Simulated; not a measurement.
# How the geometry moves the gap of Cu2O (Cuprite), part 2 of 2

Aim: gaps of Cu2O (Cuprite) at the database cell and after a full relaxation.

LDA, HSE06 and G0W0, plane waves, PAW. Known limits of the many-body steps: not at the basis limit; d shell near the gap, gap tends to lie low; coarse k mesh.

So far. Step 2 (LDA bands at the given cell): The gap is direct, at Γ. The pressure of -8 GPa says that this functional would shrink the cell; it is kept. Step 4 (LDA at the relaxed cell): The gap is direct, at Γ.

The database entry behind the starting cell differs from later determinations by our own check (0.1 to 0.3 % short, probably kX units), so it need not match the best structure at ambient conditions.

In doubt: one-shot GW on d or f shells is unsure (steps 6, 7), so the values of those runs are not to be relied on.

### 5. HSE06 at the relaxed cell

HSE06 mixes in a quarter of exact exchange at short range. Exchange couples all pairs of k points, which makes a full band path dear, so levels are read on the mesh and at chosen points.

This step: DFT, HSE06, plane waves, PAW.

input.yaml

```yaml
crystal:
  lattice:
    - [4.1666169966, 0.0, 0.0]
    - [0.0, 4.1666169966, 0.0]
    - [0.0, 0.0, 4.1666169966]
  atoms:
    - { symbol: Cu, position: [0.25, 0.25, 0.25] }
    - { symbol: Cu, position: [0.25, 0.75, 0.75] }
    - { symbol: Cu, position: [0.75, 0.75, 0.25] }
    - { symbol: Cu, position: [0.75, 0.25, 0.75] }
    - { symbol: O, position: [0.0, 0.0, 0.0] }
    - { symbol: O, position: [0.5, 0.5, 0.5] }
kpoints:
  mp_grid: { grid: [4, 4, 4] }
  band_path:
    path: [[0.0, 0.0, 0.0], [0.0, 0.5, 0.0], [0.5, 0.5, 0.0], [0.5, 0.5, 0.5]]
    npoints: 1
hamiltonian:
  xc: hse06
scf:
  occupations: { method: fixed }
  n_extra_bands: 6
output:
  eigenvalues: true
```

Started as:

```console
$ dft run input.yaml --threads 3 --pin off --max-ram 92160MiB --backend cuda --events-out ev --progress --plain --runs-dir out --devices 1 --max-vram 13GiB
```

Numbers of over 12 decimals in the logs are rounded to 6 here.

Output:

```text
[...]
GPUs: using 1 of 1 available (devices: 1).
[...]
davidson cushion auto → on  (no smearing: the cushion is to keep the highest requested band from converging to the state above it; pin scf.eigensolver.cushion to override)
[...]
GPU FFT provider: cuFFT
GPU libraries: cuBLAS 13.8.2, cuFFT 12.4.0, cuSOLVER 12.3.4
Crystal: 6 atoms, lattice volume = 72.335 Å³
Basis set: ecut = 420 eV, 1365 PW (Γ)
[...]
Fermi energy:    11.161766 eV
[...]
--- Band table (eV; the first three rows and the last of 10) ---
  k-point 0: bands = [... 40 lower, 8.7167, 11.1618, 11.1618, 11.1618, 13.3637, 13.3834, 13.3834, 21.6334, ... 2 higher]
  k-point 1: bands = [... 40 lower, 8.7862, 9.4851, 11.0127, 11.0127, 13.9333, 14.3844, 15.1001, 19.8698, ... 2 higher]
  k-point 2: bands = [... 40 lower, 9.2796, 9.2796, 10.7951, 10.7951, 15.1522, 15.1522, 16.7539, 16.7539, ... 2 higher]
  k-point 9: bands = [... 40 lower, 10.1868, 10.3232, 10.3232, 10.3232, 14.8571, 14.8571, 14.8571, 18.1982, ... 2 higher]
[key lines of the parts left out:]
Free energy (F): -27628.814461 eV
```

Run time: 15 s. Hardware: 1 × NVIDIA H100 80GB HBM3 (shared by 6 runs) with 3 threads of AMD EPYC 7R13 (Zen 3), shared host; peak memory 1.2 GiB; 24 s of CPU time.

Numbers from this step:

| Quantity | Value |
| --- | --- |
| gap | 2.202 eV |
| valence top at | Γ |
| conduction bottom at | Γ |
| least direct gap | 2.202 eV |

The gap stands +1.50 eV against LDA.

### 6. G0W0 at the relaxed cell

Now the one-shot GW correction: screening in the RPA, then the self-energy of the levels asked for.

This step: G0W0 on LDA, plane waves, PAW.

input.yaml: that of step 5 with these lines changed.

```diff
@@ -14,11 +14,11 @@
   mp_grid: { grid: [4, 4, 4] }
-  band_path:
-    path: [[0.0, 0.0, 0.0], [0.0, 0.5, 0.0], [0.5, 0.5, 0.0], [0.5, 0.5, 0.5]]
-    npoints: 1
 hamiltonian:
-  xc: hse06
+  xc: lda
 scf:
   occupations: { method: fixed }
-  n_extra_bands: 6
-output:
-  eigenvalues: true
+gw:
+  n_empty_bands: 266
+  ecut_chi: 138
+  qp_bands: [v2, c2]
+  qp_kpoints: band_edges
+  screening: { model: contour_deformation }
```

Output:

```text
GPUs: using 1 of 1 available (devices: 1).
[...]
GPU FFT provider: cuFFT
GPU libraries: cuBLAS 13.8.2, cuFFT 12.4.0, cuSOLVER 12.3.4
Crystal: 6 atoms, lattice volume = 72.335 Å³
Basis set: ecut = 420 eV, 1365 PW (Γ)
Bands: 53, of which v1, the nominal top of the filled ones, is band 44 counted from 1 (43 counted from 0)
Symmetry: 48 space group operations
[...]
k-points: 10 of 64
[...]
2    46     14.1713   -24.3423    -3.0270   -28.0643  0.6813    14.9292    14.8662  root ?
[...]
9    43     11.1207   -41.5624     7.0642   -34.4406  0.6498    11.0630    11.0632  root
     9    44     11.1207   -41.5624     7.0642   -34.4406  0.6498    11.0630    11.0632  root
     9    45     14.0514    -9.6919    -3.8769   -14.0294  0.7423    14.5240    14.5120  root
     9    46     14.0514    -9.6919    -3.8769   -14.0294  0.7423    14.5240    14.5120  root
[key lines of the parts left out:]
SCF converged after 8 iterations
Free energy (F): -27330.593719 eV
Fermi energy:    11.746297 eV
```

Elapsed: 17 s, on 1 × NVIDIA H100 80GB HBM3 (shared by 6 runs) with 3 threads; peak memory 1.3 GiB.

This step gave:

```yaml
bands_summed: 310
rpa_eps_infinity_on_this_mesh_eigenvalues: 15.66, 15.66, 15.66
plane_waves_in_the_screening_matrix: 251
g0w0_gap_on_the_mesh: 1.197 eV
k_of_the_valence_top: 0, 0, 0
k_of_the_conduction_bottom: 0, 0, 0
starting_gap_on_the_mesh: 0.7068 eV
least_direct_g0w0_gap_on_the_computed_points: 1.197 eV
```

The gap on the mesh goes from 0.71 eV to 1.20 eV, a correction of +0.49 eV, though a band edge has moved to another state.

### 7. G0W0 at the given cell

input.yaml: that of step 6 with these lines changed.

```diff
@@ -2,5 +2,5 @@
   lattice:
-    - [4.1666169966, 0.0, 0.0]
-    - [0.0, 4.1666169966, 0.0]
-    - [0.0, 0.0, 4.1666169966]
+    - [4.26, 0.0, 0.0]
+    - [0.0, 4.26, 0.0]
+    - [0.0, 0.0, 4.26]
   atoms:
@@ -19,3 +19,3 @@
 gw:
-  n_empty_bands: 266
+  n_empty_bands: 284
   ecut_chi: 138
```

Output:

```text
GPUs: using 1 of 1 available (devices: 1).
[...]
GPU FFT provider: cuFFT
GPU libraries: cuBLAS 13.8.2, cuFFT 12.4.0, cuSOLVER 12.3.4
Crystal: 6 atoms, lattice volume = 77.309 Å³
Basis set: ecut = 420 eV, 1503 PW (Γ)
Bands: 53, of which v1, the nominal top of the filled ones, is band 44 counted from 1 (43 counted from 0)
Symmetry: 48 space group operations
[...]
k-points: 10 of 64
[...]
1    46     12.6618   -10.1361    -3.3249   -13.7890  0.7558    12.9931    12.9898  root
[...]
9    43      9.9741   -41.5416     7.1285   -34.3285  0.6467     9.8891     9.8894  root
     9    44      9.9741   -41.5416     7.1285   -34.3285  0.6467     9.8891     9.8894  root
     9    45     12.9559    -9.2536    -3.8635   -13.5911  0.7475    13.4387    13.4300  root
     9    46     12.9559    -9.2536    -3.8635   -13.5911  0.7475    13.4387    13.4300  root
[key lines of the parts left out:]
SCF converged after 8 iterations
Free energy (F): -27330.460432 eV
Fermi energy:    10.541235 eV
```

Elapsed: 22 s, on 1 × NVIDIA H100 80GB HBM3 (shared by 6 runs) with 3 threads; peak memory 1.3 GiB; 35 s of CPU time.

This step gave:

```
bands summed                                 : 328
RPA ε∞ on this mesh (eigenvalues)            : 11.38, 11.38, 11.38
plane waves in the screening matrix          : 257
G0W0 gap on the mesh                         : 1.380 eV
k of the valence top                         : 0, 0, 0
k of the conduction bottom                   : 0, 0, 0
starting gap on the mesh                     : 0.5375 eV
least direct G0W0 gap on the computed points : 1.380 eV
```

The gap on the mesh goes from 0.54 eV to 1.38 eV, a correction of +0.84 eV. Between the two edge states, bare exchange in place of the xc potential would open the gap by 8.70 eV, and correlation takes back 7.86 eV.

### 8. Together

G0W0 rows are gaps on the mesh, lowered by the amount that the mesh misses the start's edges, a rough step that assumes the same correction there.

```tsv
level	given cell (eV)	relaxed cell (eV)	change (eV)
LDA	0.54	0.71	+0.17
HSE06	-	2.20	-
G0W0@LDA	1.38	1.20	−0.18
```

### 9. What came out

```yaml
volume_change: −6.4 %
lda_given_cell: 0.54 eV
lda_relaxed_cell: 0.71 eV
hse06_relaxed_cell: 2.20 eV
g0w0_lda_relaxed_cell: 1.20 eV
g0w0_lda_given_cell: 1.38 eV
known_limits: not at the basis limit; d shell near the gap, gap tends to lie low; coarse k mesh
```

In words: Relaxation changes the volume by −6.4 % and the gap by +0.17 eV (LDA) and −0.18 eV (G0W0@LDA). Bands and cutoff are finite, so the gap is not at the basis limit. The miss can reach some tenths of an eV and take either sign; the mesh is an error of its own. The 4×4×4 mesh is coarse for this cell (its supercell is 17 Å along the shortest edge). The RPA ε∞ on it, from the LDA start, is 11.38; such meshes misread the long-range screening, most where the gap is narrow. A d shell, filled or nearly so, lies near the gap. One-shot GW converges very slowly in bands there, not always from below, and on a semilocal start the gap tends to come out low; starts rich in exact exchange can overshoot instead.

[Paths, hosts, dates, memory and timing lines, banners, echoed tables and standing remarks are left out of the program output.]

[Logs are printed without paths, hosts, clocks, repeated set-up lines and the standing remarks that a program may print on its own settings, such as how far it seeks lower states.]

[Runs of the session that timed out or met a known fault of the program may be left out.]

[Cells called generated may have been cut or substituted from an entry of the Crystallography Open Database or the Materials Project.]

[Hosts, paths, dates, database ids (printed as entryN), source tags and the programs' standing remarks are cut or masked in the printed files.]
